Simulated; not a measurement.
**CeO2: convergence and level of theory in optics**

Settings are changed, step by step, from a base run on CeO2.

Main program and level: unnamed code; DFT, PBE+U, plane-wave PAW, default files, scalar-relativistic, independent-particle optical response without local fields.

## 1. The structure

Symmetry: Fm-3m, No. 225, cubic system. The conventional cell has a = 5.407 Å, b = 5.407 Å, c = 5.407 Å, α = 90.00°, β = 90.00°, γ = 90.00°. Nearest to Ce lie 8 O at 2.34 Å. Nearest to O lie 4 Ce at 2.34 Å. Farther neighbours and most contacts between anions are not listed.

As a file:

```cif
data_structure
_symmetry_space_group_name_H-M 'Fm-3m'
_symmetry_Int_Tables_number 225
_cell_length_a 5.4073
_cell_length_b 5.4073
_cell_length_c 5.4073
_cell_angle_alpha 90.000
_cell_angle_beta 90.000
_cell_angle_gamma 90.000
_cell_volume 158.10
loop_
_atom_site_label
_atom_site_type_symbol
_atom_site_symmetry_multiplicity
_atom_site_Wyckoff_symbol
_atom_site_fract_x
_atom_site_fract_y
_atom_site_fract_z
_atom_site_occupancy
Ce1 Ce 4 a 0.00000 0.00000 0.00000 1
O1 O 8 c 0.25000 0.25000 0.75000 1
```

## 2. Spectrum

The spectrum is a sum over vertical transitions between filled and empty bands at the fixed density, so many empty bands are needed.

input.yaml reads:

```yaml
crystal:
  lattice:
    - [0.0, 2.70365, 2.70365]
    - [2.70365, 0.0, 2.70365]
    - [2.70365, 2.70365, 0.0]
  atoms:
    - { symbol: Ce, position: [0.0, 0.0, 0.0] }
    - { symbol: O, position: [0.75, 0.75, 0.75] }
    - { symbol: O, position: [0.25, 0.25, 0.25] }
kpoints:
  mp_grid: { grid: [7, 7, 7] }
scf:
  occupations: { method: gaussian, width: 0.02 }
hamiltonian:
  xc: pbe
  pseudopotentials: { kind: paw }
  hubbard: [{ species: Ce, l: f, u_eff: 5 }]
output:
  optics:
    e_range: [0, 40]
    de: 0.05
    sigma: 0.15
    nscf_kmesh: { grid: [10, 10, 10] }
    bands: auto
```

Started as:

```bash
> dft run input.yaml --threads 2 --pin off --max-ram 5120MiB --backend cpu --events-out ev --progress --plain --runs-dir out
```

Numbers of over 12 decimals in the logs are rounded to 6 here.

Output:

```text
[...]
Crystal: 3 atoms, lattice volume = 39.526 Å³
Basis set: ecut = 420 eV, 749 PW (Γ)
Bands: 16, of which v1, the nominal top of the filled ones, is band 12 counted from 1 (11 counted from 0)
[...]
Space group: Fm-3m (ITA 225), of the structure as read, at distance tolerance 3.4e-5 Å
k-points: 20 of 343
[...]
preconditioner: auto → none  [insulator: Δε(μ)=5.942 eV  Ē_g=15.368 eV  σ=0.020 eV  W_gap=1.00  n_scr=14 (ndim 8)  ℏωp=27.7 eV  f_vac=0.002  D(μ)=0.00/eV (n_scr^D=0)  ε∞_Penn≈4.2]
[...]
SCF converged after 13 iterations
Free energy (F): -7713.841535 eV
[...]
Fermi energy:    12.778043 eV
[...]
Bands: 22, of which v1, the nominal top of the filled ones, is band 12 counted from 1 (11 counted from 0)
[...]
preconditioner: auto → none  [insulator: Δε(μ)=2.468 eV  Ē_g=12.244 eV  σ=0.020 eV  W_gap=1.00  n_scr=14 (ndim 8)  ℏωp=27.7 eV  f_vac=0.037  D(μ)=0.00/eV (n_scr^D=0)  ε∞_Penn≈6.1]
[...]
SCF 2 converged in 4 iterations: F = -7713.841535 eV  dr2 = 4.05e-12
[...]
SCF converged after 17 iterations (13 of them on 16 bands)
Free energy (F): -7713.841535 eV
[...]
Fermi energy:    12.778079 eV
[...]
(head of the table of spectra)
# eps_inf(xx yy zz) = 6.581537 6.581537 6.581537
# eps_inf_bands = all
# eps_inf_summed_bands(xx yy zz) = 6.561090 6.561090 6.561090
# eps_inf_completed(xx yy zz) = 6.581537 6.581537 6.581537
# k_sum = mesh_cells
# eps2_relative_error = 0.0016
# eps_inf_relative_error = 0.0037
# f_sum_n_eff(xx yy zz) = 20.470023 20.470023 20.470023 of n_electrons = 24.000000
# f_sum_n_eff_momentum_only(xx yy zz) = 23.746699 23.746699 23.746699
# n_bands = 60
# n_bands_set_by = photon_energy
# valid_up_to_ev = 47.571578
# evaluated_top_ev = 89.050000
# all_electron_strengths = true
# band_completion = completed
# lanczos_steps = 5
# wanted_up_to_ev = 37.615390
# change_inside_cells = 0.0001 (estimated)
```

Run time: 20 s. Hardware: 2 threads of Arm Neoverse V1, shared host; peak memory 0.77 GiB.

This step gave:

* electronic dielectric constant ε∞, mean over x, y and z (by symmetry where fewer were run): 6.582
* absorption onset, first axis (α over 10⁴ cm⁻¹, or the direct gap if that lies higher): 2.576 eV
* main peak of Im epsilon, first axis: 9.550 eV
* centre of weight of the strongest loss peak in the window: 31.92 eV
* photocurrent from vertical transitions in a film 500 nm thick on a perfect mirror (two passes), AM1.5G, no front reflection, all carriers collected: 5.290 mA/cm²
* least direct gap on the mesh: 2.576 eV
* bands summed: 60
* spectra valid up to: 47.57 eV
* program's estimate of the k-sum error in Im epsilon: 0.16 %
* electrons in the f-sum: 20.47

The Im ε, any direction has structure finer than the step of the table below, so its rows give means over 1 eV, whole bins alone (the curve runs from 0 to 40 eV). Peaks (eV: height): 3.0: 8.84, 6.1: 4.14, 6.9: 5.05, 9.6: 9.24, 11.4: 6.40, 22.2: 2.79, 24.5: 3.10.

Im ε, any direction against photon energy; means over each step:

photon energy (eV), Im ε, any direction and a bar:
```
        1       0.00 
        2       0.01 
        3       5.62 ####################
        4       4.26 ###############
        5       3.32 ############
        6       3.49 ############
        7       3.48 ############
        8       3.88 ##############
        9       8.37 ##############################
       10       6.10 ######################
       11       5.01 ##################
       12       2.84 ##########
       13       1.06 ####
       14       0.47 ##
       15       0.59 ##
       16       0.84 ###
       17       0.68 ##
       18       1.07 ####
       19       2.25 ########
       20       2.52 #########
       21       2.11 ########
       22       2.54 #########
       23       2.55 #########
       24       2.01 #######
       25       2.04 #######
       26       1.43 #####
       27       1.51 #####
       28       0.78 ###
       29       0.61 ##
       30       0.50 ##
       31       0.41 #
       32       0.32 #
       33       0.34 #
       34       0.32 #
       35       0.25 #
       36       0.25 #
       37       0.22 #
       38       0.26 #
       39       0.29 #
```

## 3. Coarser mesh, 7×7×7

A change of the response mesh tests the sum over the zone.

input.yaml: that of step 2 with these lines changed.

```diff
@@ -22,3 +22,3 @@
     sigma: 0.15
-    nscf_kmesh: { grid: [10, 10, 10] }
+    nscf_kmesh: { grid: [7, 7, 7] }
     bands: auto
```

Output:

```text
[...]
Crystal: 3 atoms, lattice volume = 39.526 Å³
Basis set: ecut = 420 eV, 749 PW (Γ)
Bands: 16, of which v1, the nominal top of the filled ones, is band 12 counted from 1 (11 counted from 0)
[...]
k-points: 20 of 343
[...]
SCF converged after 13 iterations
Free energy (F): -7713.841535 eV
[...]
Fermi energy:    12.778043 eV
[...]
Bands: 22, of which v1, the nominal top of the filled ones, is band 12 counted from 1 (11 counted from 0)
[...]
SCF 2 converged in 4 iterations: F = -7713.841535 eV  dr2 = 4.05e-12
[...]
SCF converged after 17 iterations (13 of them on 16 bands)
Free energy (F): -7713.841535 eV
[...]
Fermi energy:    12.778079 eV
[...]
(head of the table of spectra)
# eps_inf(xx yy zz) = 6.582466 6.582466 6.582466
# eps_inf_bands = all
# eps_inf_summed_bands(xx yy zz) = 6.561922 6.561922 6.561922
# eps_inf_completed(xx yy zz) = 6.582466 6.582466 6.582466
# k_sum = mesh_cells
# eps2_relative_error = 0.0014
# eps_inf_relative_error = 0.0037
# f_sum_n_eff(xx yy zz) = 20.472377 20.472377 20.472377 of n_electrons = 24.000000
# f_sum_n_eff_momentum_only(xx yy zz) = 23.745557 23.745557 23.745557
# n_bands = 60
# n_bands_set_by = photon_energy
# valid_up_to_ev = 47.578222
# evaluated_top_ev = 88.750000
# all_electron_strengths = true
# band_completion = completed
# lanczos_steps = 5
# wanted_up_to_ev = 37.615390
# change_inside_cells = 0.0003 (estimated)
```

The job ended after 15 s (2 threads; peak memory 0.61 GiB).

Read-outs, printed or worked out from the files:

```
absorption onset, first axis (α over 10⁴ cm⁻¹, or the direct gap if that lies higher)                                                               : 2.553 eV
main peak of Im epsilon, first axis                                                                                                                 : 9.545 eV
photocurrent from vertical transitions in a film 500 nm thick on a perfect mirror (two passes), AM1.5G, no front reflection, all carriers collected : 5.538 mA/cm²
least direct gap on the mesh                                                                                                                        : 2.553 eV
spectra valid up to                                                                                                                                 : 47.58 eV
program's estimate of the k-sum error in Im epsilon                                                                                                 : 0.14 %
```

The Im ε has structure finer than the step of the table below, so its rows give means over 1 eV, whole bins alone (the curve runs from 0 to 40 eV). Peaks (eV: height): base run 3.0: 8.84, 6.1: 4.14, 6.9: 5.05, 9.6: 9.24, 11.4: 6.40, 22.2: 2.79, 24.5: 3.10; coarser mesh, 7×7×7 3.0: 8.84, 6.1: 4.13, 6.9: 5.05, 9.5: 9.24, 11.4: 6.41, 22.2: 2.79, 24.5: 3.10.

The runs together. Im ε against photon energy; means over each step:

| photon energy (eV) | base run | coarser mesh, 7×7×7 |
| --- | --- | --- |
| 1 | 0 | 0 |
| 2 | 0.0132 | 0.0132 |
| 3 | 5.62 | 5.62 |
| 4 | 4.26 | 4.26 |
| 5 | 3.32 | 3.32 |
| 6 | 3.49 | 3.49 |
| 7 | 3.48 | 3.48 |
| 8 | 3.88 | 3.88 |
| 9 | 8.37 | 8.37 |
| 10 | 6.10 | 6.10 |
| 11 | 5.01 | 5.00 |
| 12 | 2.84 | 2.84 |
| 13 | 1.06 | 1.06 |
| 14 | 0.474 | 0.474 |
| 15 | 0.595 | 0.595 |
| 16 | 0.843 | 0.843 |
| 17 | 0.682 | 0.682 |
| 18 | 1.07 | 1.06 |
| 19 | 2.25 | 2.25 |
| 20 | 2.52 | 2.52 |
| 21 | 2.11 | 2.11 |
| 22 | 2.54 | 2.54 |
| 23 | 2.55 | 2.55 |
| 24 | 2.01 | 2.01 |
| 25 | 2.04 | 2.04 |
| 26 | 1.43 | 1.43 |
| 27 | 1.51 | 1.51 |
| 28 | 0.776 | 0.776 |
| 29 | 0.614 | 0.615 |
| 30 | 0.503 | 0.503 |
| 31 | 0.407 | 0.407 |
| 32 | 0.321 | 0.321 |
| 33 | 0.344 | 0.344 |
| 34 | 0.321 | 0.321 |
| 35 | 0.247 | 0.247 |
| 36 | 0.249 | 0.249 |
| 37 | 0.217 | 0.217 |
| 38 | 0.259 | 0.259 |
| 39 | 0.286 | 0.286 |

ε∞ stays at 6.58, the least direct gap goes from 2.58 to 2.55 eV, the onset goes from 2.58 to 2.55 eV and the main peak stays at 9.55 eV, in 77 % of the base run's time.

## 4. Another setting tried

In this try the input is made faulty on purpose, to show what that does.

input.yaml: that of step 3 with these lines changed.

```diff
@@ -13,2 +13,3 @@
   occupations: { method: gaussian, width: 0.02 }
+  max_iter: 60
 hamiltonian:
@@ -21,4 +22,5 @@
     de: 0.05
-    sigma: 0.15
-    nscf_kmesh: { grid: [7, 7, 7] }
+    sigma: 0.05
+    nscf_kmesh: { grid: [3, 3, 3] }
     bands: auto
+    kdotp_interpolation: "off"
```

Output:

```text
Ce: projections on atomic orbitals take those of the free atom [Kr 4d10] 4f1 5s2 5p6 5d1 6s2, of charge +0.00 (hamiltonian.pseudopotentials.projection_atoms); the dataset's partial waves leave at most 1.4e-5 of an orbital's norm unspanned inside its sphere
O: projections on atomic orbitals take those of the free atom [He] 2s2 2p4, of charge +0.00 (hamiltonian.pseudopotentials.projection_atoms); the dataset's partial waves leave at most 1.9e-8 of an orbital's norm unspanned inside its sphere
band count auto-derived: 22, from the close of a first SCF at 16 (N_el = 24.0; filled up to band 12; 16 by the electrons, moments and atoms)
[...]
Crystal: 3 atoms, lattice volume = 39.526 Å³
Basis set: ecut = 420 eV, 749 PW (Γ)
Bands: 16, of which v1, the nominal top of the filled ones, is band 12 counted from 1 (11 counted from 0)
Symmetry: 48 space group operations
[...]
k-points: 20 of 343
[...]
SCF iter   1: F=—  HF=-7718.107862 eV  |F-HF|=—  |Δ(HF+E_count)|=         —  Δρ=2.20e-1  dr2=1.15e1  ethr=3.10e-3  ⟨swp⟩=4.8  Hψ=1526  notcnv=0
[...]
SCF iter  13: F=-7713.841535 eV  HF=-7713.841535 eV  |F-HF|=9.15e-9  |Δ(HF+E_count)|=   1.91e-8  Δρ=4.90e-6  dr2=9.74e-9  ethr=4.17e-10  ⟨swp⟩=1.0  Hψ=768  notcnv=0
SCF 1, on 16 bands, converged in 13 iterations: F = -7713.841535 eV; the run's SCF on all bands comes behind
[...]
The result of the SCF on 16 bands, without forces or a stress, told ahead of the SCF on all bands, whose result is the run's:
SCF converged after 13 iterations
Free energy (F): -7713.841535 eV
[...]
Internal energy: -7713.841535 eV  (E = F + TS)
E sigma→0 (E₀):  -7713.841535 eV
Fermi energy:    12.778043 eV
[...]
--- Band table (eV; the first three rows and the last of 20) ---
  k-point 0: bands = [... 8 lower, 7.5037, 11.1127, 11.1127, 11.1127, 14.0631, 14.4105, 14.4105, 14.4105]
  k-point 1: bands = [... 8 lower, 8.0267, 10.8863, 10.9912, 10.9912, 14.0878, 14.3850, 14.3850, 14.4119]
  k-point 2: bands = [... 8 lower, 9.1764, 10.5142, 10.8196, 10.8196, 14.1436, 14.3028, 14.3028, 14.3821]
  k-point 19: bands = [... 8 lower, 10.0977, 10.3590, 10.8529, 11.0960, 14.0734, 14.2088, 14.2325, 14.3872]
Bands: 22, of which v1, the nominal top of the filled ones, is band 12 counted from 1 (11 counted from 0)
[...]
iter 1 solved again at ethr=5.79e-8 eV; its pass at ethr=3.10e-3 eV (dr2=1.39e-5 eV) is discarded
[...]
SCF iter   4: F=-7713.841535 eV  HF=-7713.841535 eV  |F-HF|=4.55e-12  |Δ(HF+E_count)|=  1.82e-11  Δρ=1.30e-7  dr2=4.05e-12  ethr=1.00e-12  ⟨swp⟩=3.4  Hψ=977  notcnv=0
SCF 2 converged in 4 iterations: F = -7713.841535 eV  dr2 = 4.05e-12
NSCF: frozen V_eff on 4 k-points
[...]
SCF converged after 17 iterations (13 of them on 16 bands)
Free energy (F): -7713.841535 eV
[...]
Internal energy: -7713.841535 eV  (E = F + TS)
E sigma→0 (E₀):  -7713.841535 eV
Fermi energy:    12.778079 eV
[...]
--- Band table (eV; the first three rows and the last of 20) ---
  k-point 0: bands = [... 8 lower, 7.5037, 11.1127, 11.1127, 11.1127, 14.0632, 14.4106, 14.4106, 14.4106, ... 6 higher]
  k-point 1: bands = [... 8 lower, 8.0267, 10.8863, 10.9912, 10.9912, 14.0879, 14.3851, 14.3851, 14.4120, ... 6 higher]
  k-point 2: bands = [... 8 lower, 9.1764, 10.5142, 10.8196, 10.8196, 14.1437, 14.3029, 14.3029, 14.3822, ... 6 higher]
  k-point 19: bands = [... 8 lower, 10.0977, 10.3590, 10.8529, 11.0960, 14.0735, 14.2089, 14.2326, 14.3873, ... 6 higher]
Occupation matrices written to <dir>
```

Elapsed: 4.8 s, on 2 threads; peak memory 0.3 GiB.

In the SCF lines HF is the Harris–Foulkes energy and dr2 the Hartree energy of the density residual, in eV; the loop may stop once dr2 is under the threshold and the program's other checks hold. Hψ counts applications of the Hamiltonian.

The run finished. A setting was moved off its sound value on purpose, so it serves as a test and not as the result.

The fault put into the input: a coarse mesh summed at its points with narrow lines (output.optics.kdotp_interpolation = "off", output.optics.nscf_kmesh.grid = [3, 3, 3] and output.optics.sigma = 0.05).

The cure is to go back to the base run's input.

ε∞ goes from 6.58 to 6.66, the least direct gap goes from 2.58 to 2.69 eV and the centre of weight of the strongest loss peak goes from 31.9 to 28.5 eV, in 24 % of the base run's time. The lines are 0.05 eV wide here and 0.15 eV there, which moves peaks by itself.

The Im ε has structure finer than the step of the table below, so its rows give means over 1 eV, whole bins alone (the curve runs from 0 to 40 eV). Peaks (eV: height): sound run 3.0: 8.84, 6.1: 4.14, 6.9: 5.05, 9.6: 9.24, 11.4: 6.40, 22.2: 2.79, 24.5: 3.10; this run 2.9: 24.8, 7.0: 28.1, 8.8: 19, 9.2: 19.6, 9.4: 33.4, 9.9: 19.5, 11.7: 28.4.

The runs together. Table of Im ε by photon energy; means over each step:

| photon energy (eV) | sound run | this run |
| --- | --- | --- |
| 1 | 0 | 0 |
| 2 | 0.0132 | 0 |
| 3 | 5.62 | 5.61 |
| 4 | 4.26 | 4.11 |
| 5 | 3.32 | 3.96 |
| 6 | 3.49 | 3.62 |
| 7 | 3.48 | 5.25 |
| 8 | 3.88 | 1.44 |
| 9 | 8.37 | 11.3 |
| 10 | 6.10 | 3.92 |
| 11 | 5.01 | 3.42 |
| 12 | 2.84 | 5.11 |
| 13 | 1.06 | 0.885 |
| 14 | 0.474 | 0.451 |
| 15 | 0.595 | 0.942 |
| 16 | 0.843 | 0.244 |
| 17 | 0.682 | 0.819 |
| 18 | 1.07 | 1.15 |
| 19 | 2.25 | 2.97 |
| 20 | 2.52 | 1.91 |
| 21 | 2.11 | 1.95 |
| 22 | 2.54 | 2.43 |
| 23 | 2.55 | 2.99 |
| 24 | 2.01 | 1.49 |
| 25 | 2.04 | 1.59 |
| 26 | 1.43 | 1.76 |
| 27 | 1.51 | 1.78 |
| 28 | 0.776 | 0.491 |
| 29 | 0.614 | 0.818 |
| 30 | 0.503 | 0.743 |
| 31 | 0.407 | 0.280 |
| 32 | 0.321 | 0.319 |
| 33 | 0.344 | 0.612 |
| 34 | 0.321 | 0.118 |
| 35 | 0.247 | 0.241 |
| 36 | 0.249 | 0.0865 |
| 37 | 0.217 | 0.163 |
| 38 | 0.259 | 0.293 |
| 39 | 0.286 | 0.312 |

## 5. Functional LDA

Another local or semilocal functional on the same cell shows how much of the result is the choice of functional.

This step: DFT, LDA+U, plane-wave PAW, default files, scalar-relativistic, independent-particle optical response without local fields.

input.yaml, the sections that differ from step 4:

```yaml
scf:
  occupations: { method: gaussian, width: 0.02 }
hamiltonian:
  xc: lda
  pseudopotentials: { kind: paw }
  hubbard: [{ species: Ce, l: f, u_eff: 5 }]
output:
  optics:
    e_range: [0, 40]
    de: 0.05
    sigma: 0.15
    nscf_kmesh: { grid: [10, 10, 10] }
    bands: auto
# crystal, kpoints: as in step 4
```

Output:

```text
[...]
Crystal: 3 atoms, lattice volume = 39.526 Å³
Basis set: ecut = 420 eV, 749 PW (Γ)
Bands: 16, of which v1, the nominal top of the filled ones, is band 12 counted from 1 (11 counted from 0)
[...]
k-points: 20 of 343
[...]
SCF converged after 13 iterations
Free energy (F): -7511.682077 eV
[...]
Fermi energy:    12.384976 eV
[...]
Bands: 22, of which v1, the nominal top of the filled ones, is band 12 counted from 1 (11 counted from 0)
[...]
SCF 2 converged in 5 iterations: F = -7511.682077 eV  dr2 = 3.12e-13
[...]
SCF converged after 18 iterations (13 of them on 16 bands)
Free energy (F): -7511.682077 eV
[...]
Fermi energy:    12.384955 eV
[...]
(head of the table of spectra)
# eps_inf(xx yy zz) = 6.725617 6.725617 6.725617
# eps_inf_bands = all
# eps_inf_summed_bands(xx yy zz) = 6.705146 6.705146 6.705146
# eps_inf_completed(xx yy zz) = 6.725617 6.725617 6.725617
# k_sum = mesh_cells
# eps2_relative_error = 0.0028
# eps_inf_relative_error = 0.0037
# f_sum_n_eff(xx yy zz) = 20.455761 20.455761 20.455761 of n_electrons = 24.000000
# f_sum_n_eff_momentum_only(xx yy zz) = 23.756763 23.756763 23.756763
# n_bands = 60
# n_bands_set_by = photon_energy
# valid_up_to_ev = 47.319999
# evaluated_top_ev = 88.750000
# all_electron_strengths = true
# band_completion = completed
# lanczos_steps = 5
# wanted_up_to_ev = 37.615390
# change_inside_cells = 0.0002 (estimated)
```

It took 19 s on 2 threads; peak memory 0.78 GiB.

Numbers from this step:

| Property | Result |
| --- | --- |
| electronic dielectric constant ε∞, mean over x, y and z (by symmetry where fewer were run) | 6.726 |
| absorption onset, first axis (α over 10⁴ cm⁻¹, or the direct gap if that lies higher) | 2.533 eV |
| main peak of Im epsilon, first axis | 2.995 eV |
| centre of weight of the strongest loss peak in the window | 31.82 eV |
| photocurrent from vertical transitions in a film 500 nm thick on a perfect mirror (two passes), AM1.5G, no front reflection, all carriers collected | 5.788 mA/cm² |
| least direct gap on the mesh | 2.533 eV |
| spectra valid up to | 47.32 eV |
| program's estimate of the k-sum error in Im epsilon | 0.28 % |
| electrons in the f-sum | 20.46 |

The Im ε has structure finer than the step of the table below, so its rows give means over 2 eV, whole bins alone (the curve runs from 0 to 40 eV). Peaks (eV: height): base run 3.0: 8.84, 6.1: 4.14, 6.9: 5.05, 9.6: 9.24, 11.4: 6.40, 22.2: 2.79, 24.5: 3.10; functional LDA 3.0: 9.11, 6.0: 4.86, 6.9: 5.19, 9.5: 8.93, 11.4: 6.65, 22.4: 2.74, 24.3: 3.01.

The runs together. Im ε against photon energy; means over each step:

| photon energy (eV) | base run | functional LDA |
| --- | --- | --- |
| 2 | 1.01 | 1.24 |
| 4 | 4.81 | 4.73 |
| 6 | 3.47 | 3.72 |
| 8 | 4.70 | 4.83 |
| 10 | 6.34 | 6.22 |
| 12 | 3.18 | 3.23 |
| 14 | 0.559 | 0.648 |
| 16 | 0.785 | 0.800 |
| 18 | 1.21 | 1.46 |
| 20 | 2.37 | 2.24 |
| 22 | 2.48 | 2.46 |
| 24 | 2.20 | 2.12 |
| 26 | 1.55 | 1.53 |
| 28 | 0.896 | 0.865 |
| 30 | 0.500 | 0.491 |
| 32 | 0.344 | 0.328 |
| 34 | 0.315 | 0.303 |
| 36 | 0.239 | 0.237 |
| 38 | 0.252 | 0.254 |

ε∞ goes from 6.58 to 6.73, the least direct gap goes from 2.58 to 2.53 eV, the onset goes from 2.58 to 2.53 eV and the main peak, at 9.55 eV before, now lies at 3.00 eV (another peak of like height takes the lead), at about the same cost.

(Continued in part 2 of 2.)

[Logs are printed without paths, hosts, clocks, repeated set-up lines and the standing remarks that a program may print on its own settings, such as how far it seeks lower states.]

[Hosts, paths, dates, database ids (printed as entryN), source tags and the programs' standing remarks are cut or masked in the printed files.]
